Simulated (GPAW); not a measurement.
# Core-hole calculation of the Mg K edge in Mg (I4/mmm), part 2 of 2

How does the Mg K edge of Mg (I4/mmm) move when the bonds are compressed or stretched?

GPAW 26.7.0; X-ray absorption from dipole matrix elements to empty bands, plane-wave PAW LDA.

So far. Step 6 (Spectrum with XCH, Mg atom 1): The scaled spectrum changes by 9 % r.m.s. The highest intensity below 16 eV goes from 5.7 eV (1.29) to 6.1 eV (1.23). Step 8 (Spectrum with XCH, Mg atom 1): Against the first run the r.m.s. difference is 3 %. The highest intensity below 16 eV goes from 5.7 eV (1.29) to 5.8 eV (1.27).

This is not the structure that Mg takes at ambient pressure and room temperature (hexagonal, No. 194); it is a model or a phase of other conditions.

## 10. Spectrum with XCH, Mg atom 1

Changed against the first core-hole run: volume scale from 1 to 1.06.

File xas.py:

```python
import numpy as np
from ase import Atoms
from ase.parallel import parprint, paropen
from gpaw import GPAW, PW, FermiDirac, Mixer, MixerDif, setup_paths
from gpaw.test import gen
setup_paths.insert(0, '.')
gen('Mg', name='fch1s', xcname='LDA', corehole=(1, 0, 1), write_xml=True)
from gpaw.mpi import world
world.barrier()

atoms = Atoms('Mg8',
    cell=[[-3.74400122, 3.74400122, 3.42468375],
     [3.74400122, -3.74400122, 3.42468375],
     [3.74400122, 3.74400122, -3.42468375]],
    scaled_positions=[[0, 0, 0],
     [0, 0, 0.5],
     [0, 0.5, 0],
     [0.5, 0, 0],
     [0, 0.5, 0.5],
     [0.5, 0, 0.5],
     [0.5, 0.5, 0],
     [0.5, 0.5, 0.5]],
    pbc=True)
atoms.calc = calc = GPAW(legacy_gpaw=True, mode=PW(430), xc='LDA', setups={0: 'fch1s'},
    kpts={'size': (4, 4, 4), 'gamma': True}, occupations=FermiDirac(0.1),
    charge=-1, mixer=Mixer(0.1, 5, 50), maxiter=150,
    convergence={'density': 0.0001}, txt='scf.txt')
energy = atoms.get_potential_energy() + calc.get_reference_energy()
ef = calc.get_fermi_level()
out = dict(energy=energy, fermi=ef, forces=atoms.get_forces().tolist())
parprint(f'all-electron energy {energy:.4f} eV, Fermi level {ef:.4f} eV')
ev = np.array([[calc.get_eigenvalues(k, s) for k in range(len(calc.get_ibz_k_points()))] for s in range(calc.get_number_of_spins())])
out['homo'], out['lumo'], out['counts'] = ev[ev < ef].max(), ev[ev > ef].min(), sorted(set((ev < ef).sum((0, 2)).tolist()))
out['filled'] = (ev[:, 0] < ef).sum(1).tolist()

from ase.units import Ha
from gpaw.xas import dipole_matrix_elements
nb = int(calc.get_number_of_electrons() / 2) + 117
top, nb = nb, nb + 8 + nb // 12
nscf = calc.fixed_density(kpts={'size': (5, 5, 5), 'gamma': True}, nbands=nb,
    convergence={'bands': top, 'eigenstates': 1e-5}, maxiter=60, txt='nscf.txt')
cell = atoms.cell.array
ops = [cell.T @ U.T @ np.linalg.inv(cell.T) for U in nscf.wfs.kd.symmetry.op_scc]
E = np.arange(-6, 34, 0.1)
fwhm = np.interp(E, [4, 25], [0.9, 3.5])
Y, X, zero, highest = 0, 0, 1e9, 1e9
for spin in range(nscf.get_number_of_spins()):
    wfs = nscf.wfs
    A = dipole_matrix_elements(wfs.setups[0])
    eps = np.zeros((wfs.kd.nibzkpts, nb))
    d = np.zeros((3, A.shape[1], wfs.kd.nibzkpts, nb), complex)
    for kpt in wfs.kpt_u:
        if kpt.s == spin and 0 in kpt.P_ani:
            eps[kpt.k] = kpt.eps_n * Ha
            d[:, :, kpt.k] = (kpt.weight * wfs.nspins / 2) ** 0.5 * np.inner(A, kpt.P_ani[0])
    world.sum(eps)
    world.sum(d)
    T = np.einsum('amkn,bmkn->abkn', d, d.conj()).real
    T = sum(np.einsum('ai,ijkn,bj->abkn', R, T, R) for R in ops) / len(ops)
    empty = eps > ef
    zero, highest = min(zero, eps[empty].min()), min(highest, eps[:, top - 1].min())
    lines = [(eps, T, empty)] if spin == 0 else lines + [(eps, T, empty)]
for eps, T, empty in lines:
    f = np.einsum('aakn->akn', T).reshape(3, -1)
    x = eps.ravel() - zero
    w = np.interp(x, E, fwhm) / 2.35482
    g = np.exp(-0.5 * ((E[:, None] - x) / w) ** 2) / (w * (2 * np.pi) ** 0.5)
    Y = Y + (f * empty.ravel()) @ g.T
    X = X + (f * ~empty.ravel()) @ g.T
out.update(E=E.round(2).tolist(), xas=Y.tolist(), xes=X.tolist(), zero=zero, valid=highest - zero, nk=len(eps), nb=nb)
for i in range(0, len(E), 10):
    parprint(f'{E[i]:7.2f}', *(f'{v:10.3e}' for v in Y[:, i]))
import json
with paropen('out.json', 'w') as f:
    json.dump(out, f)
```

On the command line:

```bash
$ OMP_NUM_THREADS=1 mpirun -n 2 gpaw python xas.py
```

The job ended after 2.5 min (2 MPI ranks of Arm Neoverse V1, shared host; peak memory 0.42 GiB; 5.1 min of CPU time).

| E (eV) | first run | this run |
| --- | --- | --- |
| -2.0 | 0.00 | 0.00 |
| -1.0 | 0.00 | 0.00 |
| 0.0 | 0.52 | 0.51 |
| 1.0 | 0.92 | 0.96 |
| 2.0 | 0.91 | 0.97 |
| 3.0 | 1.25 | 1.31 |
| 4.0 | 0.91 | 0.88 |
| 5.0 | 1.12 | 1.25 |
| 6.0 | 1.24 | 1.16 |
| 7.0 | 0.96 | 1.10 |
| 8.0 | 1.27 | 1.31 |
| 9.0 | 1.16 | 1.13 |
| 10.0 | 1.10 | 1.11 |
| 11.0 | 1.16 | 1.14 |
| 12.0 | 1.07 | 0.99 |
| 13.0 | 0.97 | 0.99 |
| 14.0 | 1.00 | 0.98 |
| 15.0 | 0.94 | 0.88 |
| 16.0 | 0.87 | 0.84 |
| 17.0 | 0.85 | 0.82 |
| 18.0 | 0.81 | 0.74 |
| 19.0 | 0.71 | 0.66 |
| 20.0 | 0.65 | 0.65 |
| 21.0 | 0.64 | 0.63 |
| 22.0 | 0.62 | 0.61 |
| 23.0 | 0.60 | 0.60 |
| 24.0 | 0.58 | 0.59 |
| 25.0 | 0.58 | 0.58 |
| 26.0 | 0.57 | 0.59 |
| 27.0 | 0.57 | 0.61 |
| 28.0 | 0.58 | 0.65 |
| 29.0 | 0.61 | 0.70 |
| 30.0 | 0.65 | 0.77 |
| 31.0 | 0.71 | 0.83 |

The scaled spectrum changes by 6 % r.m.s. The highest intensity below 16 eV goes from 5.7 eV (1.29) to 5.5 eV (1.34).

The photon energy of the zero moves by +0.10 eV.

## 11. The volumes side by side

| volume | nearest distance (Å) | shift of the zero (eV) | maximum 1 (eV above own zero) | maximum 2 (eV above own zero) | maximum 3 (eV above own zero) | maximum 4 (eV above own zero) |
| --- | --- | --- | --- | --- | --- | --- |
| 0.91 | 2.997 | -0.17 | 3.4 | 6.1 | 8.7 | 11.9 |
| 0.97 | 3.061 | -0.05 | 3.3 | 5.8 | 8.3 | 11.4 |
| 1 | 3.092 | +0.00 | 3.2 | 5.7 | 8.1 | 11.1 |
| 1.06 | 3.153 | +0.10 | 3.0 | 5.5 | 7.8 | 10.7 |

The curves, each shifted by its zero's change so that they share one photon-energy axis, counted from the zero at V × 1:

| E (eV) | V × 0.91 | V × 0.97 | V × 1 | V × 1.06 |
| --- | --- | --- | --- | --- |
| -2.0 | 0.00 | 0.00 | 0.00 | 0.00 |
| -1.0 | 0.01 | 0.01 | 0.00 | 0.00 |
| 0.0 | 0.70 | 0.57 | 0.52 | 0.40 |
| 1.0 | 0.81 | 0.88 | 0.92 | 0.99 |
| 2.0 | 0.84 | 0.89 | 0.91 | 0.95 |
| 3.0 | 1.18 | 1.22 | 1.25 | 1.30 |
| 4.0 | 0.91 | 0.91 | 0.91 | 0.91 |
| 5.0 | 1.00 | 1.08 | 1.12 | 1.21 |
| 6.0 | 1.22 | 1.24 | 1.24 | 1.22 |
| 7.0 | 0.91 | 0.93 | 0.96 | 1.05 |
| 8.0 | 1.14 | 1.24 | 1.27 | 1.32 |
| 9.0 | 1.17 | 1.17 | 1.16 | 1.14 |
| 10.0 | 1.10 | 1.10 | 1.10 | 1.10 |
| 11.0 | 1.13 | 1.15 | 1.16 | 1.15 |
| 12.0 | 1.16 | 1.11 | 1.07 | 1.00 |
| 13.0 | 1.03 | 0.98 | 0.97 | 0.99 |
| 14.0 | 0.98 | 1.00 | 1.00 | 0.98 |
| 15.0 | 1.00 | 0.97 | 0.94 | 0.89 |
| 16.0 | 0.94 | 0.89 | 0.87 | 0.84 |
| 17.0 | 0.89 | 0.86 | 0.85 | 0.82 |
| 18.0 | 0.88 | 0.83 | 0.81 | 0.74 |
| 19.0 | 0.83 | 0.75 | 0.71 | 0.67 |
| 20.0 | 0.73 | 0.67 | 0.65 | 0.65 |
| 21.0 | 0.66 | 0.64 | 0.64 | 0.64 |
| 22.0 | 0.64 | 0.63 | 0.62 | 0.61 |
| 23.0 | 0.61 | 0.60 | 0.60 | 0.60 |
| 24.0 | 0.59 | 0.58 | 0.58 | 0.59 |
| 25.0 | 0.57 | 0.58 | 0.58 | 0.58 |
| 26.0 | 0.57 | 0.57 | 0.57 | 0.59 |
| 27.0 | 0.56 | 0.56 | 0.57 | 0.61 |
| 28.0 | 0.55 | 0.57 | 0.58 | 0.64 |
| 29.0 | 0.55 | 0.58 | 0.61 | 0.70 |
| 30.0 | 0.55 | 0.60 | 0.65 | 0.77 |

## 12. Results

- absorber and edge: Mg K, atom 1 of the ground-state input (counted from 1)
- surroundings: 8 Mg at 3.09 Å, 2 Mg at 3.36 Å and 4 Mg at 3.67 Å (14-fold, site symmetry 4/mmm)
- highest intensity below 16 eV: 5.7 eV above the zero, height 1.29
- photon energy of the zero, with the added terms: 1294.5 eV (raw 1307.3 eV; LDA puts this hole about 6 eV below PBE, itself good to a few eV)

In words: From V × 0.91 to V × 1.06 the nearest distance grows by 0.156 Å and the zero moves by +0.26 eV. Above their own zero, the maxima move from 3.4 to 3.0 eV, from 6.1 to 5.5 eV, from 8.7 to 7.8 eV and from 11.9 to 10.7 eV. The one highest in energy moves most, in the direction that the rule ΔE·R² ≈ constant for scattering resonances gives. The Mg K edge of atom 1, with 8 Mg at 3.09 Å, 2 Mg at 3.36 Å and 4 Mg at 3.67 Å (14-fold, site symmetry 4/mmm), has its highest intensity of the first 16 eV at 5.7 eV above the zero, near 1300 eV in photon energy (LDA puts this hole about 6 eV below PBE, itself good to a few eV), 1.3 times the mean level of the first 20 eV (Gaussian full width 0.9 eV up to 4 eV, rising linearly to 3.5 eV at 25 eV). At the Mg K edge of atom 1 polarisation matters most near 2.5 eV, where the curves differ by 0.3 on this scale. The holes are only 6.2 Å apart, so the shape is probably not converged with cell size; no larger cell was run here. The mesh is coarse (0.25 Å⁻¹ between points), so small maxima may be mesh ripples. Lifetime broadening is put in by hand, and intensities beyond about 20 eV depend on it and on the partial waves; weight that the partial waves miss at high energy is lost. The structure is a computed Materials Project entry and may be a hypothetical form.

[Logs are printed without paths, hosts, clocks, repeated set-up lines and the standing remarks that a program may print on its own settings, such as how far it seeks lower states.]

[Hosts, paths, dates, database ids (printed as entryN), source tags and the programs' standing remarks are cut or masked in the printed files.]

[Lists of maxima count a maximum above −3 eV only where it reaches 4 % of the highest in the window and stands out from its surroundings by 2 % of it (1.5 % where it reaches 55 %); shoulders and weaker maxima are passed over, and of the rest the first, up to two pre-edge ones and the few strongest are named.]
